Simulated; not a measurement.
## The vacancy V_F in Cs2HfF6 (P-3m1) at charge +1

How does the lattice of Cs2HfF6 (P-3m1) respond to V_F at charge +1, and which states lie at the filling edge? The model is a cell of 54 host atoms with 1 F taken out.

Main program and level: unnamed code; plane-wave PAW DFT, LDA; relaxation and single points of a defect supercell at fixed charge in a uniform background.

**1. The starting structure**

The cell holds 53 atoms: 12 Cs, 6 Hf and 35 F. Cell: a = 10.717 Å, b = 10.717 Å, c = 9.580 Å, α = 90.0°, β = 90.0°, γ = 120.0°. It derives from Cs2HfF6 (space group P-3m1). Nearest the centre at fractional (0.667, 0.488, 0.386): Hf35 at 1.99 Å, F50 at 2.75 Å, F52 at 2.75 Å, F17 at 2.87 Å, F13 at 2.87 Å, Cs6 at 2.97 Å, F23 at 3.09 Å, F25 at 3.09 Å. The cell carries charge +1.

As a file:

```xyz
53
Lattice="9.2808 5.3583 0.0000 -9.2808 5.3583 0.0000 0.0000 0.0000 9.5797" Properties=species:S:1:pos:R:3 pbc="T T T"
Cs   -6.1872    3.5722    3.3600
Cs    0.0000    3.5722    3.3600
Cs    6.1872    3.5722    3.3600
Cs   -3.0936    1.7861    1.4299
Cs    3.0936    1.7861    1.4299
Cs    0.0000    7.1444    1.4299
Hf    0.0000    0.0000    0.0000
Hf   -3.0936    5.3583    0.0000
Hf    3.0936    5.3583    0.0000
F    -1.4375    0.8299    3.6967
F    -4.5311    6.1882    3.6967
F    -3.0936    3.6984    3.6967
F     3.0936    3.6984    3.6967
F     0.0000    9.0567    3.6967
F     1.4375    0.8299    3.6967
F    -1.6561    6.1882    3.6967
F     4.5311    6.1882    3.6967
F    -7.8434    4.5284    1.0932
F    -1.6561    4.5284    1.0932
F     4.5311    4.5284    1.0932
F     0.0000    1.6599    1.0932
F    -3.0936    7.0181    1.0932
F     3.0936    7.0181    1.0932
F    -4.5311    4.5284    1.0932
F     1.6561    4.5284    1.0932
F     7.8434    4.5284    1.0932
Cs   -6.1872    3.5722    8.1498
Cs    0.0000    3.5722    8.1498
Cs    6.1872    3.5722    8.1498
Cs   -3.0936    1.7861    6.2197
Cs    3.0936    1.7861    6.2197
Cs    0.0000    7.1444    6.2197
Hf    0.0000    0.0000    4.7899
Hf   -3.0936    5.3583    4.7899
Hf    3.0936    5.3583    4.7899
F    -1.4375    0.8299    8.4865
F    -4.5311    6.1882    8.4865
F     1.6561    6.1882    8.4865
F    -3.0936    3.6984    8.4865
F     3.0936    3.6984    8.4865
F     0.0000    9.0567    8.4865
F     1.4375    0.8299    8.4865
F    -1.6561    6.1882    8.4865
F     4.5311    6.1882    8.4865
F    -7.8434    4.5284    5.8830
F    -1.6561    4.5284    5.8830
F     4.5311    4.5284    5.8830
F     0.0000    1.6599    5.8830
F    -3.0936    7.0181    5.8830
F     3.0936    7.0181    5.8830
F    -4.5311    4.5284    5.8830
F     1.6561    4.5284    5.8830
F     7.8434    4.5284    5.8830
```

Screening for the image-charge correction: ε∞ = (2.52, 2.52, 2.43), ε0 = (7.66, 7.66, 7.56), computed on the host (DFPT, LDA).

The cell's shortest repeat is 9.6 Å.

**2. Relaxation, LDA**

Each atom starts 0.05 Å or so off its site in a random direction: a symmetric start keeps its symmetry, and would miss off-centre moves and Jahn–Teller distortions. Forces are taken at the zone centre alone. The cell holds 1 electron fewer than the neutral one, with a uniform background that keeps it neutral on the whole.

qp1.relax/input.yaml

```yaml
crystal:
  lattice:
    - [9.2808302, 5.35828981, 0.0]
    - [-9.2808302, 5.35828981, 0.0]
    - [0.0, 0.0, 4.78986295]
  atoms:
    - { symbol: Cs, position: [0.0, 0.66666667, 0.70147652] }
    - { symbol: Cs, position: [0.33333333, 0.33333333, 0.70147652] }
    - { symbol: Cs, position: [0.66666667, 0.0, 0.70147652] }
    - { symbol: Cs, position: [0.0, 0.33333333, 0.29852348] }
    - { symbol: Cs, position: [0.33333333, 0.0, 0.29852348] }
    - { symbol: Cs, position: [0.66666667, 0.66666667, 0.29852348] }
    - { symbol: Hf, position: [0.0, 0.0, 0.0] }
    - { symbol: Hf, position: [0.33333333, 0.66666667, 0.0] }
    - { symbol: Hf, position: [0.66666667, 0.33333333, 0.0] }
    - { symbol: F, position: [0.0, 0.15488662, 0.77177225] }
    - { symbol: F, position: [0.33333333, 0.82155329, 0.77177225] }
    - { symbol: F, position: [0.66666667, 0.48821995, 0.77177225] }
    - { symbol: F, position: [0.17844671, 0.51178005, 0.77177225] }
    - { symbol: F, position: [0.51178005, 0.17844671, 0.77177225] }
    - { symbol: F, position: [0.84511338, 0.84511338, 0.77177225] }
    - { symbol: F, position: [0.15488662, 0.0, 0.77177225] }
    - { symbol: F, position: [0.48821995, 0.66666667, 0.77177225] }
    - { symbol: F, position: [0.82155329, 0.33333333, 0.77177225] }
    - { symbol: F, position: [0.0, 0.84511338, 0.22822775] }
    - { symbol: F, position: [0.33333333, 0.51178005, 0.22822775] }
    - { symbol: F, position: [0.66666667, 0.17844671, 0.22822775] }
    - { symbol: F, position: [0.15488662, 0.15488662, 0.22822775] }
    - { symbol: F, position: [0.48821995, 0.82155329, 0.22822775] }
    - { symbol: F, position: [0.82155329, 0.48821995, 0.22822775] }
    - { symbol: F, position: [0.17844671, 0.66666667, 0.22822775] }
    - { symbol: F, position: [0.51178005, 0.33333333, 0.22822775] }
    - { symbol: F, position: [0.84511338, 0.0, 0.22822775] }
  supercell: [1, 1, 2]
  defects: [{ vacancy: 11 }]
total_charge: 1
basis:
  ecutwfc: 420
  xc_grid: 2
hamiltonian:
  xc: lda
kpoints:
  mp_grid: { grid: [1, 1, 1] }
scf:
  occupations: { method: fixed }
  max_iter: 60
output:
  forces: true
  charged_corrections: { epsilon: [2.52, 2.52, 2.43], static_epsilon: [7.66, 7.66, 7.56] }
relax:
  f_tol: 0.03
  max_steps: 80
  random_displacement: { amplitude: 0.05, seed: 5739 }
checkpoint:
  write: "../qp1.relax.run"
  compress: false
  write_wavefunctions: true
  write_every: 100000
```

The run is started by

```console
$ dft run input.yaml --threads 4 --pin off --max-ram 6594MiB --backend cpu --events-out ev --progress --plain --runs-dir out
```

Numbers of over 12 decimals in the logs are rounded to 6 here.

The program printed:

```text
[... repeated set-up lines and file paths are left out, and long positions are rounded to six places ...]
Engine: dft, aarch64-unknown-linux-gnu
Pseudopotentials: kind: paw
Pseudopotential: Cs, paw, valence charge 9, recommended cutoff 420 eV (normal), Cs.paw
Pseudopotential: Hf, paw, valence charge 26, recommended cutoff 420 eV (normal), Hf.paw
Pseudopotential: F, paw, valence charge 7, recommended cutoff 420 eV (normal), F.paw
Functional definition: SPW92
  exchange = slater_x
  correlation = pw_c
Crystal: 53 atoms, lattice volume = 952.788 Å³
Basis set: ecut = 420 eV, 18495 PW (Γ), exchange–correlation on 144×144×144 points (8 copies of the dense FFT grid, shifted against one another)
Bands: 307, of which v1, the nominal top of the filled ones, is band 254 counted from 1 (253 counted from 0)
Symmetry: 1 space group operations
k-points: 1
Non-local potential: Cs, projectors of the file, l = 0: 3, l = 1: 2, l = 2: 2, l = 3: 2
Non-local potential: Hf, projectors of the file, l = 0: 3, l = 1: 2, l = 2: 2, l = 3: 3
Non-local potential: F, projectors of the file, l = 0: 2, l = 1: 2, l = 2: 1
PAW form: soft (Blöchl's): semilocal exchange-correlation on the pseudo side does not see the compensation charge
PAW frozen core: Cs, regenerated for the run's functional, and the local potential with it (the file was generated under x = pbe(κ = 0.804, μ = 0.219515), c = pbe(β = 0.066725))
PAW frozen core: Hf, regenerated for the run's functional, and the local potential with it (the file was generated under x = pbe(κ = 0.804, μ = 0.219515), c = pbe(β = 0.066725))
PAW frozen core: F, regenerated for the run's functional, and the local potential with it (the file was generated under x = pbe(κ = 0.804, μ = 0.219515), c = pbe(β = 0.066725))
PAW one-centre angular grid: Cs, 194 points (default); XC on 64 Gauss nodes
PAW one-centre angular grid: Hf, 590 points (default); XC on 64 Gauss nodes
PAW one-centre angular grid: F, 110 points (default); XC on 64 Gauss nodes
Initial density: superposition of atomic densities (neutral atoms scaled as one to the charged cell's electrons: chi_scale 0, normalization atom), corrected by the library's trained network
Initial wavefunctions: pseudopotential atomic-orbital guess
Functional: x = slater, c = lda
SCF iter   1: F=—  HF=-186792.646507 eV  |F-HF|=—  |Δ(HF+E_count)|=         —  Δρ=1.47e-2  dr2=2.50e0  ethr=1.77e-3  ⟨swp⟩=5.0  Hψ=906  notcnv=0  defer=49
preconditioner: auto → Resta (q_TF=auto, 2.457 Å⁻¹)  ε∞=3.8  [insulator: Δε(μ)=4.876 eV  Ē_g=15.466 eV  n_scr=252 (ndim 8)  ℏωp=25.8 eV  f_vac=0.071  ε∞_Penn≈3.8]
SCF iter   2: F=—  HF=-186792.040859 eV  |F-HF|=—  |Δ(HF+E_count)|=   6.06e-1  Δρ=5.39e-3  dr2=3.66e-1  ethr=4.93e-4  ⟨swp⟩=3.0  Hψ=447  notcnv=0  defer=51
SCF iter   3: F=—  HF=-186791.953110 eV  |F-HF|=—  |Δ(HF+E_count)|=   8.77e-2  Δρ=2.33e-3  dr2=1.48e-1  ethr=7.20e-5  ⟨swp⟩=3.0  Hψ=446  notcnv=0  defer=51
SCF iter   4: F=—  HF=-186791.922782 eV  |F-HF|=—  |Δ(HF+E_count)|=   3.03e-2  Δρ=1.06e-3  dr2=1.94e-2  ethr=2.91e-5  ⟨swp⟩=3.0  Hψ=517  notcnv=0  defer=51
SCF iter   5: F=—  HF=-186791.923361 eV  |F-HF|=—  |Δ(HF+E_count)|=   5.78e-4  Δρ=4.78e-4  dr2=3.48e-3  ethr=3.82e-6  ⟨swp⟩=3.0  Hψ=597  notcnv=0  defer=51
SCF iter   6: F=—  HF=-186791.922430 eV  |F-HF|=—  |Δ(HF+E_count)|=   9.31e-4  Δρ=1.67e-4  dr2=2.90e-4  ethr=6.84e-7  ⟨swp⟩=3.0  Hψ=515  notcnv=0  defer=51
SCF iter   7: F=—  HF=-186791.922714 eV  |F-HF|=—  |Δ(HF+E_count)|=   2.85e-4  Δρ=1.21e-4  dr2=1.11e-4  ethr=5.72e-8  ⟨swp⟩=2.0  Hψ=514  notcnv=0  defer=51
SCF iter   8: F=-186791.922673 eV  HF=-186791.922679 eV  |F-HF|=5.73e-6  |Δ(HF+E_count)|=   3.56e-5  Δρ=3.24e-5  dr2=9.63e-6  ethr=4.43e-9  ⟨swp⟩=3.0  Hψ=1159  notcnv=0
SCF 1 converged in 8 iterations: F = -186791.922673 eV  dr2 = 9.63e-6
  greatest PAW one-centre occupation: 0.999 electrons in one spin orbital (limit 2), on the Hf atom at site 7 (counted from 0), in its partial waves of l = 3
relax step   1: F+E_penalty+E_count = -186791.92267300 eV  Δ(F+E_penalty+E_count) = +0.000e0 eV  max|allowed force component| = 2.871e0 eV/Å  Δτ_max = 0.0000 Å  (8 SCF iters, dr2 threshold 2.25e-5 eV, accepted)
[... the SCF cycles and remarks between the steps are left out from here to the last step ...]
relax step   2: F+E_penalty+E_count = -186793.06705127 eV  Δ(F+E_penalty+E_count) = -1.144e0 eV  max|allowed force component| = 7.634e-1 eV/Å  Δτ_max = 0.1950 Å  (8 SCF iters, dr2 threshold 1.00e-4 eV, accepted)
relax step   3: F+E_penalty+E_count = -186793.31850564 eV  Δ(F+E_penalty+E_count) = -2.515e-1 eV  max|allowed force component| = 3.056e-1 eV/Å  Δτ_max = 0.1165 Å  (7 SCF iters, dr2 threshold 3.64e-5 eV, accepted)
relax step   4: F+E_penalty+E_count = -186793.40675429 eV  Δ(F+E_penalty+E_count) = -8.825e-2 eV  max|allowed force component| = 4.496e-1 eV/Å  Δτ_max = 0.1270 Å  (7 SCF iters, dr2 threshold 6.60e-6 eV, accepted)
relax step   5: F+E_penalty+E_count = -186793.42443987 eV  Δ(F+E_penalty+E_count) = -1.769e-2 eV  max|allowed force component| = 3.221e-2 eV/Å  Δτ_max = 0.0469 Å  (6 SCF iters, dr2 threshold 3.24e-5 eV, accepted)
relax step   6: F+E_penalty+E_count = -186793.42444240 eV  Δ(F+E_penalty+E_count) = -2.528e-6 eV  max|allowed force component| = 3.231e-2 eV/Å  Δτ_max = 0.0000 Å  (4 SCF iters, accepted)
SCF iter   1: F=—  HF=-186793.428553 eV  |F-HF|=—  |Δ(HF+E_count)|=         —  Δρ=1.40e-3  dr2=1.25e-2  ethr=1.90e-5  ⟨swp⟩=5.0  Hψ=707  notcnv=0  defer=51
SCF iter   2: F=—  HF=-186793.424143 eV  |F-HF|=—  |Δ(HF+E_count)|=   4.41e-3  Δρ=5.39e-4  dr2=1.56e-3  ethr=2.46e-6  ⟨swp⟩=3.0  Hψ=591  notcnv=0  defer=51
SCF iter   3: F=—  HF=-186793.423599 eV  |F-HF|=—  |Δ(HF+E_count)|=   5.44e-4  Δρ=1.43e-4  dr2=8.57e-5  ethr=3.08e-7  ⟨swp⟩=2.0  Hψ=514  notcnv=0  defer=51
SCF iter   4: F=—  HF=-186793.425195 eV  |F-HF|=—  |Δ(HF+E_count)|=   1.60e-3  Δρ=7.88e-5  dr2=3.18e-5  ethr=1.69e-8  ⟨swp⟩=2.0  Hψ=506  notcnv=0  defer=49
SCF iter   5: F=—  HF=-186793.425188 eV  |F-HF|=—  |Δ(HF+E_count)|=   6.74e-6  Δρ=8.73e-6  dr2=7.71e-7  ethr=6.26e-9  ⟨swp⟩=2.0  Hψ=473  notcnv=0  defer=49
SCF iter   6: F=—  HF=-186793.425188 eV  |F-HF|=—  |Δ(HF+E_count)|=   9.58e-8  Δρ=5.14e-6  dr2=1.96e-7  ethr=1.97e-11  ⟨swp⟩=5.0  Hψ=1087  notcnv=0
SCF iter   7: F=-186793.425188 eV  HF=-186793.425188 eV  |F-HF|=3.38e-9  |Δ(HF+E_count)|=   7.86e-8  Δρ=1.86e-6  dr2=2.89e-8  ethr=1.97e-11  ⟨swp⟩=5.0  Hψ=1043  notcnv=0
SCF 7 converged in 7 iterations: F = -186793.425188 eV  dr2 = 2.89e-8
relax step   7: F+E_penalty+E_count = -186793.42518819 eV  Δ(F+E_penalty+E_count) = -7.458e-4 eV  max|allowed force component| = 1.099e-2 eV/Å  Δτ_max = 0.0147 Å  (7 SCF iters, accepted)
NSCF: frozen V_eff on 1 k-points
the band table was solved once a step of the walk had ended and its energy, with any forces and stress, was formed, with the checks that follow a solve (1274 applications of the Hamiltonian). They found nothing against the state; [...]
SCF converged after 7 iterations
Free energy (F): -186793.425188 eV
Harris-Foulkes:  -186793.425188 eV  (|F-HF|=3.38e-9)
Internal energy: -186793.425188 eV  (E = F + TS)
E sigma→0 (E₀):  -186793.425188 eV
Fermi energy:    3.167327 eV
--- Per-component energies (eV) ---
  E_band       = -3025.444299
  E_kinetic    = 11419.060559
  E_local      = -79087.726266  (includes V_loc(G=0)·N_el)
  E_nonlocal   = -4343.584007
  E_hartree    = 34883.093083
  E_xc         = -6588.372219
  E_vxc        = -6652.164665  (∫ρ·V_xc dr)
  E_paw        = -105510.531688  (= ΣΔE_a)
  E_vpaw       = 5872.710286  (= ΣTr[D̂ρ^β])
  E_aug_tail   = 0.070715  (compensation charges beyond the density's cutoff)
  E_ewald      = -37587.389305
  E_core_change = 21.953941  (= ΣΔE_core)
  E_smearing   = -0.000000  (= −TS)
  E_closure    = -0.000000  (closes the sum)
  E_deformation_potential = 14.991155  (in the stress; not in F)
  Σ components = -186793.425188   (vs F -186793.425188, Δ=0.00e0)
--- Forces (eV/Å), atoms counted from 1 ---
  atom   1  Cs    -0.00030868     0.00003456    -0.00004370
  atom   2  Cs     0.00074592     0.00044730    -0.00038301
  [... 3 atoms left out ...]
  atom   6  Cs     0.00082879    -0.00030450     0.00094779
  [... 6 atoms left out ...]
  atom  13  F     -0.00040423    -0.00028215    -0.00144239
  [... 3 atoms left out ...]
  atom  17  F      0.00036185    -0.00007982    -0.00184649
  [... 5 atoms left out ...]
  atom  23  F     -0.00000789     0.00132677    -0.00095140
  [... 1 atom left out ...]
  atom  25  F     -0.00185109    -0.00068063    -0.00135569
  [... 9 atoms left out ...]
  atom  35  Hf    -0.00394354     0.00077185     0.01098543
  [... 14 atoms left out ...]
  atom  50  F     -0.00091571    -0.00163421     0.00138745
  [... 1 atom left out ...]
  atom  52  F      0.00192229     0.00115253     0.00125100
  [... 1 atom left out ...]
  max |Σ_I F_I| component: 3.47e-5 eV/Å
--- Charged-cell corrections in eV (Makov–Payne, q = +1.000 e, ε = [7.660, 7.660, 7.560]) ---
  F (periodic)     = -186793.425188  (uncorrected; the corrections below are reported, never added to it)
  E_corr1          = +0.274367  (monopole, q²α_M/2ε̄L, of the cell on which ε is isotropic)
  F Makov-Payne    = -186793.150822  (F + E_corr1; no measured alignment; for a localised charge, not one spread in a band: unchecked)
  no potential alignment in this run, which stands beside a crystal: run the host's input off dft write-host-input, and read the two finished runs by dft place-levels (neither reads a slab, a wire or a sheet, whose cell leaves a vacuum)
--- Band table (eV) ---
  k-point 0: bands = ["-56.0807", "-55.1989", "-55.1066", "-55.1050", [... 299 left out ...] "13.8537", "13.9640", "14.0269", "14.0585"]
--- Relaxed structure (7 steps of the walk, 7 accepted, 0 SCFs on fresh bases) ---
  F+E_penalty+E_count = -186793.42518819 eV   max|allowed force component| = 1.099e-2 eV/Å
  atoms:
    - { symbol: Cs, position: [0.009220, 0.672373, 0.348060] }
    - { symbol: Cs, position: [0.322864, 0.329137, 0.347861] }
    [... 3 atoms left out ...]
    - { symbol: Cs, position: [0.666233, 0.670295, 0.140812] }
    [... 6 atoms left out ...]
    - { symbol: F, position: [0.519335, 0.189176, 0.388829] }
    [... 3 atoms left out ...]
    - { symbol: F, position: [0.809539, 0.338332, 0.384371] }
    [... 5 atoms left out ...]
    - { symbol: F, position: [0.817615, 0.488176, 0.117425] }
    [... 1 atom left out ...]
    - { symbol: F, position: [0.515307, 0.336251, 0.118520] }
    [... 9 atoms left out ...]
    - { symbol: Hf, position: [0.666118, 0.312862, 0.522421] }
    [... 14 atoms left out ...]
    - { symbol: F, position: [0.811481, 0.503865, 0.587441] }
    [... 1 atom left out ...]
    - { symbol: F, position: [0.522893, 0.362511, 0.584299] }
    [... 1 atom left out ...]
```

Wall time 40 s (4 threads of Arm Neoverse V2, shared host); peak memory 1.2 GiB; 2.5 min of CPU time.

Relaxation path:

```tsv
step	energy less that of the first step (eV)	largest force component (eV/Å)
1	0.0000	2.8714
2	-1.1444	0.7634
3	-1.3958	0.3056
4	-1.4841	0.4496
5	-1.5018	0.0322
6	-1.5018	0.0323
7	-1.5025	0.0110
```

The atoms that moved most (Å, from the sites as typed, ahead of the random displacement, the mean shift of all atoms taken out):

```tsv
atom	dx	dy	dz	length
F52	-0.162	0.218	-0.285	0.394
F50	-0.234	0.032	-0.255	0.347
Hf35	0.190	-0.110	0.215	0.308
F47	0.105	-0.047	0.203	0.233
F17	-0.153	-0.035	-0.014	0.157
Cs31	0.004	-0.138	0.043	0.144
Cs30	0.117	0.066	0.047	0.143
Cs29	0.066	-0.038	0.109	0.133
```

The largest force component ends at 0.0110 eV/Å, within the tolerance of 0.03 eV/Å. The energy fell by 1.50 eV, counted from the randomly displaced start.

Neighbours of the ideal centre at the end:

```tsv
atom	distance (Å)
Hf35	2.287
F52	2.393
F50	2.430
F17	2.717
F13	2.776
F25	3.033
F23	3.038
Cs6	3.054
```

[end of part 1 of 2]

[Logs are printed without paths, hosts, clocks, repeated set-up lines and the standing remarks that a program may print on its own settings, such as how far it seeks lower states.]

[Hosts, paths, dates, database ids (printed as entryN), source tags and the programs' standing remarks are cut or masked in the printed files.]

[A defect's name tells the site on which it was built; relaxed atoms can leave that site.]

[For some hosts the program warned that the k-mesh of the response run may be too coarse for force constants and the static dielectric constant; such warnings are not shown here.]
